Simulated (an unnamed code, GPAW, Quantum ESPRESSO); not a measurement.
# ZrO2: valence-band photoemission, part 7 of 8

Aim: the valence spectrum of ZrO2 from He I to hard X-rays, and which orbitals make each feature.

unnamed code, Quantum ESPRESSO 7.5 and GPAW 26.7.0; DFT, LDA, plane-wave PAW, default files, scalar-relativistic (the session's first sound run).

So far. Step 7 (Quantum ESPRESSO: bands): At this level the gap is 3.28 eV on the path. Step 7 (Quantum ESPRESSO: bands): The path shows an indirect gap of 3.28 eV (valence top at X, conduction bottom at Γ). The least direct gap is 3.70 eV.

The database entry behind the starting cell differs from later determinations by our own check (about 0.5 % short), so it need not match the best structure at ambient conditions.

## Step 8: GPAW, plane waves

This step: DFT, LDA, PAW datasets of GPAW, plane waves, scalar-relativistic (GPAW 26.7.0).

GPAW, with its own PAW datasets and plane waves, is a further check on the main run's cell.

run.py

```python
import json
import numpy as np
from ase import Atoms
from ase.parallel import paropen
from gpaw import GPAW, PW, FermiDirac, Mixer, MixerDif, setup_paths

atoms = Atoms(['Zr', 'O', 'O'],
              cell=[[0.0, 2.535, 2.535], [2.535, 0.0, 2.535], [2.535, 2.535, 0.0]],
              scaled_positions=[[0.0, 0.0, 0.0], [0.75, 0.75, 0.75], [0.25, 0.25, 0.25]],
              pbc=(True, True, True))
params = dict(mode=PW(500),
              xc='LDA',
              kpts={'size': (10, 10, 10), 'gamma': True},
              occupations=FermiDirac(0.02),
              nbands=-10,
              maxiter=200,
              txt='gs.txt')
atoms.calc = calc = GPAW(**params)
atoms.get_potential_energy()
ef = calc.get_fermi_level()
nk, ns = len(calc.get_ibz_k_points()), calc.get_number_of_spins()
out = dict(free=atoms.get_potential_energy(force_consistent=True), ef=ef, nel=calc.get_number_of_electrons(), cell=atoms.cell[:], frac=atoms.get_scaled_positions(wrap=False),
           eig=[[calc.get_eigenvalues(k, s) for k in range(nk)] for s in range(ns)], forces=atoms.get_forces(apply_constraint=False))
dense = calc.fixed_density(kpts={'size': (14, 14, 14), 'gamma': True}, txt='dos.txt')
out['eig_dense'] = [[dense.get_eigenvalues(k, s) for k in range(len(dense.get_ibz_k_points()))] for s in range(ns)]
dos = dense.dos(shift_fermi_level=False)
e = ef + np.arange(-30, 12, 0.05)
out['e'], out['dos'] = e - ef, dos.raw_dos(e, width=0.1)
kpts = [[0.0, 0.0, 0.0], [0.033333, 0.0, 0.033333], [0.066667, 0.0, 0.066667], [0.1, 0.0, 0.1], ..., [0.5, 0.0, 0.5]]  # list cut here
bands = calc.fixed_density(kpts=kpts, symmetry='off', txt='bands.txt', convergence={'bands': -2})
out['band_e'] = [[bands.get_eigenvalues(k, s) for k in range(len(kpts))] for s in range(ns)]
with paropen('out.json', 'w') as f:
    json.dump(out, f, default=lambda a: a.tolist())
```

On the command line:

```sh
OMP_NUM_THREADS=1 mpirun -n 2 gpaw python run.py > run.log
```

Log:

```text
__  _  _
 | _ |_)|_||  |
 |__||  | ||/\| - 26.7.0

units:  Angstrom and eV
cores:  2
OpenMP: True

Versions:

Paths:

Git-hashes:

OMP_NUM_THREADS: 1

Environment variables:
  GPAW_CPUPY:          False
  GPAW_DEBUG:          False
  GPAW_MPI_BACKEND:    cgpaw
  GPAW_MPI_OPTIONS:    None
  GPAW_NO_C_EXTENSION: False
  GPAW_NO_GPU_MPI:     False
  GPAW_TRACE:          False
  GPAW_USE_GPUS:       False

Input parameters:
  mode=PW(ecut=500.0),
  kpts=MonkhorstPack(size=(10, 10, 10), gamma=True),
  maxiter=200,
  nbands=-10,
  occupations=Occupations(name='fermi-dirac', width=0.02, fixmagmom=False),
  xc=XC(name='LDA')

Diagonalizing LCAO Hamiltonian
Converting LCAO to pw mode

                   O

           O

       Zr

Atoms  # Å, Bohr magnetons
|   | symbol |        x |        y |        z |    initial magnetic moments |
|---|--------|----------|----------|----------|-----------------------------|
| 0 |     Zr | 0.000000 | 0.000000 | 0.000000 | ( 0.0000,  0.0000,  0.0000) |
| 1 |      O | 3.802500 | 3.802500 | 3.802500 | ( 0.0000,  0.0000,  0.0000) |
| 2 |      O | 1.267500 | 1.267500 | 1.267500 | ( 0.0000,  0.0000,  0.0000) |

Unit cell  # Å
| periodic |        x |        y |        z |  lengths |    angles |
|----------|----------|----------|----------|----------|-----------|
|      yes | 0.000000 | 2.535000 | 2.535000 | 3.585031 | 60.000000 |
|      yes | 2.535000 | 0.000000 | 2.535000 | 3.585031 | 60.000000 |
|      yes | 2.535000 | 2.535000 | 0.000000 | 3.585031 | 60.000000 |

Number of symmetries: 48
Symmetry operations  # r_c * U_cc + t_c -> r_c
|    | kind |            matrix            |
|----|------|------------------------------|
|  0 |  σ   |  1, 0, 0,  1, 0,-1,  1,-1, 0 |
|  1 |  C2  |  1, 0, 0,  1,-1, 0,  1, 0,-1 |
|  2 |  E   |  1, 0, 0,  0, 1, 0,  0, 0, 1 |
|  3 |  σ   |  1, 0, 0,  0, 0, 1,  0, 1, 0 |
|  4 |  C4  |  1, 0,-1,  1, 0, 0,  1,-1, 0 |
|  5 |  S6  |  1, 0,-1,  1,-1, 0,  1, 0, 0 |
|  6 |  σ   |  1, 0,-1,  0, 1,-1,  0, 0,-1 |
|  7 |  C3  |  1, 0,-1,  0, 0,-1,  0, 1,-1 |
|  8 |  S6  |  1,-1, 0,  1, 0, 0,  1, 0,-1 |
|  9 |  C4  |  1,-1, 0,  1, 0,-1,  1, 0, 0 |
| 10 |  C3  |  1,-1, 0,  0,-1, 1,  0,-1, 0 |
| 11 |  σ   |  1,-1, 0,  0,-1, 0,  0,-1, 1 |
| 12 |  σ   |  0, 1, 0,  1, 0, 0,  0, 0, 1 |
| 13 |  C4  |  0, 1, 0,  0, 1,-1, -1, 1, 0 |
| 14 |  C3  |  0, 1, 0,  0, 0, 1,  1, 0, 0 |
| 15 |  S6  |  0, 1, 0, -1, 1, 0,  0, 1,-1 |
| 16 |  C2  |  0, 1,-1,  1, 0,-1,  0, 0,-1 |
| 17 |  σ   |  0, 1,-1,  0, 1, 0, -1, 1, 0 |
| 18 |  S4  |  0, 1,-1,  0, 0,-1,  1, 0,-1 |
| 19 |  C4  |  0, 1,-1, -1, 1, 0,  0, 1, 0 |
| 20 |  C3  |  0, 0, 1,  1, 0, 0,  0, 1, 0 |
| 21 |  σ   |  0, 0, 1,  0, 1, 0,  1, 0, 0 |
| 22 |  S6  |  0, 0, 1,  0,-1, 1, -1, 0, 1 |
| 23 |  C4  |  0, 0, 1, -1, 0, 1,  0,-1, 1 |
| 24 |  S4  |  0, 0,-1,  1, 0,-1,  0, 1,-1 |
| 25 |  C3  |  0, 0,-1,  0, 1,-1,  1, 0,-1 |
| 26 |  C2  |  0, 0,-1,  0,-1, 0, -1, 0, 0 |
| 27 |  S6  |  0, 0,-1, -1, 0, 0,  0,-1, 0 |
| 28 |  S4  |  0,-1, 1,  1,-1, 0,  0,-1, 0 |
| 29 |  C4  |  0,-1, 1,  0, 0, 1, -1, 0, 1 |
| 30 |  C2  |  0,-1, 1,  0,-1, 0,  1,-1, 0 |
| 31 |  σ   |  0,-1, 1, -1, 0, 1,  0, 0, 1 |
| 32 |  C3  |  0,-1, 0,  1,-1, 0,  0,-1, 1 |
| 33 |  S6  |  0,-1, 0,  0, 0,-1, -1, 0, 0 |
| 34 |  S4  |  0,-1, 0,  0,-1, 1,  1,-1, 0 |
| 35 |  C2  |  0,-1, 0, -1, 0, 0,  0, 0,-1 |
| 36 |  C2  | -1, 1, 0,  0, 1, 0,  0, 1,-1 |
| 37 |  S6  | -1, 1, 0,  0, 1,-1,  0, 1, 0 |
| 38 |  S4  | -1, 1, 0, -1, 0, 1, -1, 0, 0 |
| 39 |  C3  | -1, 1, 0, -1, 0, 0, -1, 0, 1 |
| 40 |  S6  | -1, 0, 1,  0, 0, 1,  0,-1, 1 |
| 41 |  C2  | -1, 0, 1,  0,-1, 1,  0, 0, 1 |
| 42 |  C3  | -1, 0, 1, -1, 1, 0, -1, 0, 0 |
| 43 |  S4  | -1, 0, 1, -1, 0, 0, -1, 1, 0 |
| 44 |  C2  | -1, 0, 0,  0, 0,-1,  0,-1, 0 |
| 45 |  i   | -1, 0, 0,  0,-1, 0,  0, 0,-1 |
| 46 |  σ   | -1, 0, 0, -1, 1, 0, -1, 0, 1 |
| 47 |  C2  | -1, 0, 0, -1, 0, 1, -1, 1, 0 |

BZ-sampling:
  Number of BZ points: 1000
  Number of IBZ points: 47

  Monkhorst-Pack size: [10, 10, 10]
  Monkhorst-Pack shift: [0.05, 0.05, 0.05]

K-points  # in reciprocal-cell coordinates
|     |                                coordinates |     weight |
|-----|--------------------------------------------|------------|
|   0 | (  0.00000000,   0.00000000,   0.00000000) | 0.00100000 |
|   1 | (  0.10000000,   0.10000000,   0.00000000) | 0.00600000 |
|   2 | (  0.10000000,   0.10000000,   0.10000000) | 0.00800000 |
|   3 | (  0.20000000,   0.10000000,   0.10000000) | 0.01200000 |
|   4 | (  0.20000000,   0.20000000,   0.00000000) | 0.00600000 |
|   5 | (  0.20000000,   0.20000000,   0.10000000) | 0.02400000 |
|   6 | (  0.20000000,   0.20000000,   0.20000000) | 0.00800000 |
|   7 | (  0.30000000,   0.20000000,   0.10000000) | 0.02400000 |
|   8 | (  0.30000000,   0.20000000,   0.20000000) | 0.02400000 |
|   9 | (  0.30000000,   0.30000000,   0.00000000) | 0.00600000 |
| ... |                                            |            |
|  46 | (  0.50000000,   0.50000000,   0.50000000) | 0.00400000 |

Plane wave coefficients: 869
Cutoff: 500.0 eV

Spin-components: 1 (collinear spins)
Bands:           22
Projectors:      16
Spin-degeneracy: 2
Datatype:        complex128

  Storage: CPU
  Wave functions: 14_376_736 bytes (7_188_368 per core)
  Projectors: 15_030_224 bytes (7_515_112 per core)

Parallelization:
  kpt:    2
  domain: 1
  band:   1

Density:
  Valence electrons: 24.0
  Components: 1
  Grid points: [20 20 20]
  Charge: 0.0  # |e|

Potential:
  Grid points: [20 20 20]

species:
  Zr:
    name:    Zirconium
    Z:       40.0
    valence: 12
    core:    28
    charge:  0.0  # [|e|]
    file:    Zr.LDA.gz
    compensation charges:
      type: gauss
      rc: 0.40  # [Å]
      lmax: 2
    cutoffs:
      filter: 2.39  # [Å]
      core: 1.59  # [Å]
    projectors
    | kind |    occ | energy [eV] | rcut [Å] |
    |------|--------|-------------|----------|
    |   4s |  2.000 |     -54.491 |    1.323 |
    |   5s |  2.000 |      -4.587 |    1.323 |
    |   4p |  6.000 |     -32.510 |    1.334 |
    |   5p |  0.000 |      -1.548 |    1.334 |
    |   4d |  2.000 |      -3.736 |    1.244 |
    |    d |        |      23.475 |    1.244 |

    Using partial waves for Zr as LCAO basis

  O:
    name:    Oxygen
    Z:       8.0
    valence: 6
    core:    2
    charge:  0.0  # [|e|]
    file:    O.LDA.gz
    compensation charges:
      type: gauss
      rc: 0.21  # [Å]
      lmax: 2
    cutoffs:
      filter: 1.17  # [Å]
      core: 0.83  # [Å]
    projectors
    | kind |    occ | energy [eV] | rcut [Å] |
    |------|--------|-------------|----------|
    |   2s |  2.000 |     -23.752 |    0.688 |
    |   2p |  4.000 |      -9.195 |    0.598 |
    |    s |        |       3.459 |    0.688 |
    |    p |        |      18.016 |    0.598 |
    |    d |        |       0.000 |    0.619 |

    Using partial waves for O as LCAO basis

Reference energy: -101842.378832  # eV

eigensolver:
  PPCG
  Converge bands: occupied
  niter=2

density mixing:
  MSR1-Mixer
  Pratt-step length: 0.05
  Maximum mixing coefficient: 0.75
  Old densities: 10
  SVD Regularization: 0.005
  Good broyden scale: 1.0
  Trust region scale: 1.0
  Backstep threshold: 4.0
  History deletion threshold: 6.0
  Fourier metric: weight=20.0, sigma=0.015

occupation numbers:
  Fermi-Dirac:
    width: 0.0200  # eV

poisson solver:
  ecut: 4000.0  # eV

xc functional:
  name: None

convergence criteria:
- Maximum [total energy] change in last 3 cyles: 0.0005 eV / valence electron
- Maximum integral of absolute [dens]ity change: 0.0001 electrons / valence electron
- Maximum integral of absolute [eigenst]ate change: 4e-08 eV^2 / valence electron
maximum number of iterations: 200

SCF iterations
|iter     |      energy | eigst |  dens |
|---------|-------------|-------|-------|
|iter:   1|  -33.846234 | -0.04 |       |
|iter:   2|  -32.783841 | -1.63 | -0.82 |
|iter:   3|  -30.053697 | -0.83 | -0.88 |
|iter:   4|  -30.010669 | -2.58 | -1.47 |
|iter:   5|  -29.997625 | -3.24 | -1.72 |
|iter:   6|  -29.997009 | -4.37 | -2.75 |
|iter:   7|  -29.997014c| -6.11 | -3.40 |
|iter:   8|  -29.997015c| -7.30 | -3.77 |
|iter:   9|  -29.997015c| -8.41c| -4.74c|

Converged in 9 steps
Energy contributions relative to reference atoms: (reference = -101842.378832)

Energy contributions:
  Kinetic:          15.532470
  Coulomb:         -18.924700
  Zero:              0.165001
  External:          0.000000
  Xc:              -26.769786
  Entropy:          -0.000000
  Spinorbit:         0.000000
  ----------------------------
  Free energy:     -29.997015
  Extrapolated:    -29.997015

dipole moment: (-18.576770, -18.576770, -18.576770)  # |e|*Ang

Fermi level: 8.599
Eigenvalues  # (at kpt = [0.000, 0.000, 0.000])
| band index |      eig [eV] | occ [0-2] |
|------------|---------------|-----------|
|          0 |       -39.896 |     2.000 |
|        ... |               |           |
|          4 |       -10.100 |     2.000 |
|          5 |        -7.395 |     2.000 |
|          6 |         2.592 |     2.000 |
|          7 |         2.592 |     2.000 |
|          8 |         2.592 |     2.000 |
|          9 |         7.373 |     2.000 |
|         10 |         7.373 |     2.000 |
|         11 |         7.373 |     2.000 |
|         12 |        11.215 |     0.000 |
|         13 |        11.215 |     0.000 |
|         14 |        14.384 |     0.000 |
|         15 |        17.474 |     0.000 |
|         16 |        17.474 |     0.000 |
|         17 |        17.474 |     0.000 |
|         18 |        22.102 |     0.000 |
|         19 |        22.102 |     0.000 |
|        ... |               |           |
|         21 |        30.365 |     0.000 |

Gap: 3.245 eV
Transition (v -> c):
  (s=0, k=41, n=11, [0.50, 0.50, 0.00]) -> (s=0, k=0, n=12, [0.00, 0.00, 0.00])
Direct/indirect transitions are different
Direct gap: 3.673 eV
Transition at: (s=0, k=41, n=11, [0.50, 0.50, 0.00])

Forces  # eV/Ang
|        x |        y |       z |
|----------|----------|---------|
| -0.00000 |  0.00000 | 0.00000 |  # Zr   0
| -0.00000 | -0.00000 | 0.00000 |  # O    1
|  0.00000 |  0.00000 | 0.00000 |  # O    2

  Forces:  0.063  #

Max RSS: 255.566  # MiB
```

Hardware: 2 MPI ranks of Arm Neoverse V1, shared host.

This step gave:

```yaml
free_energy: -30.00 eV
fermi_energy: 8.599 eV
gap_on_the_path: 3.245 eV
least_direct_gap_on_the_path: 3.673 eV
gap_from_the_dos_mesh: 3.245 eV
```

Electronic bands along the path, in eV, zero at the valence-band maximum; v1 is the highest filled band, c1 the lowest empty one:

```csv
point,v4,v3,v2,v1,c1,c2,c3
Γ,-5.38,-0.60,-0.60,-0.60,3.25,3.25,6.41
0.47 of the way,-3.62,-3.36,-0.59,-0.59,3.82,4.11,8.10
X,-3.20,-1.57,-1.57,0.00,3.67,4.70,5.93
0.47 of the way,-3.21,-1.74,-1.49,-0.08,3.80,4.70,5.97
U,-3.15,-2.29,-1.26,-0.36,3.94,4.71,6.24
jump to K,-3.15,-2.29,-1.26,-0.36,3.94,4.71,6.24
0.47 of the way,-2.94,-2.68,-2.33,-0.53,3.74,4.51,6.80
Γ,-5.38,-0.60,-0.60,-0.60,3.25,3.25,6.41
0.53 of the way,-3.78,-1.79,-1.43,-1.43,4.01,4.01,6.67
L,-2.62,-2.55,-1.70,-1.70,3.92,3.92,6.19
0.53 of the way,-3.37,-2.14,-1.25,-1.14,4.07,4.36,6.25
W,-2.46,-2.46,-1.44,-0.25,4.37,4.53,6.37
0.53 of the way,-3.02,-1.82,-1.51,-0.11,3.93,4.68,6.01
X,-3.20,-1.57,-1.57,0.00,3.67,4.70,5.93
```

The electronic bands as a text plot (rows in eV, shown from -6.1 to 5.9 only):

```
    5.7 |            +                                          +
    5.2 |
    4.7 |          ++++++++++++++                       +++++++++
    4.2 |    ++++++      +       ++         ++++++++++++++++++
    3.7 | +++++   +++++++ ++++++++++++   +++                  +++
    3.2 |+++                         ++++
    2.7 |
    2.2 |
    1.7 |
    1.2 |
    0.7 |
    0.2 |            ***                                      ***
   -0.4 |******    **   ***    ********                  *****
   -0.9 |**    ****        ****     *******            **
   -1.4 |  *      ***********     **      *****    **************
   -1.9 |   *    *     **    **  **          * *******      ****
   -2.4 |    *  *        **    **             ******* ******
   -2.9 |      *          *******              *** **   *  ****
   -3.4 |     *    *******  ***              **      ***      ***
   -3.9 |     *  **      **** ** *          *        *       *
   -4.4 |    * **               * **       *  ******* ***  **
   -4.9 |  ****  *         **********    *****       ******
   -5.4 |****     *      **        *******                 **
   -5.9 |          ******                                    ****
         Γ           X  U|K            Γ         L        W     X
```

The DOS has structure finer than the step of the table below, so its rows give means over 1 eV, whole bins alone (the curve runs from -19.2 to 7.93 eV). Peaks (eV: height): -16.5: 3.67, -16.1: 5.12, -4.8: 4.26, -1.3: 4.30, 4.0: 5.44, 6.3: 3.42, 7.5: 2.84.

The DOS by E, zero at the valence-band maximum; means over each step:

E (eV), DOS (states/eV/cell) and a bar:
```
      -18       0.10 #
      -17       1.29 ############
      -16       2.59 #######################
      -15       0.02 
      -14       0.00 
      -13       0.00 
      -12       0.00 
      -11       0.00 
      -10       0.00 
       -9       0.00 
       -8       0.00 
       -7       0.00 
       -6       0.19 ##
       -5       2.17 ####################
       -4       2.36 #####################
       -3       1.77 ################
       -2       2.15 ###################
       -1       3.04 ############################
        0       0.32 ###
        1       0.00 
        2       0.00 
        3       0.05 
        4       3.32 ##############################
        5       0.63 ######
        6       1.13 ##########
        7       2.09 ###################
```

(Continued in part 8 of 8.)

[Logs are printed without paths, hosts, clocks, repeated set-up lines and the standing remarks that a program may print on its own settings, such as how far it seeks lower states.]

[Hosts, paths, dates, database ids (printed as entryN), source tags and the programs' standing remarks are cut or masked in the printed files.]

[Maps of the electrostatic potential energy from the unnamed code leave out the sawtooth potential of an applied field or a dipole correction, so their vacuum need not be flat; work functions include it.]

[Peak lists hold at most the 14 tallest peaks of each spectrum; further lines can be left out.]
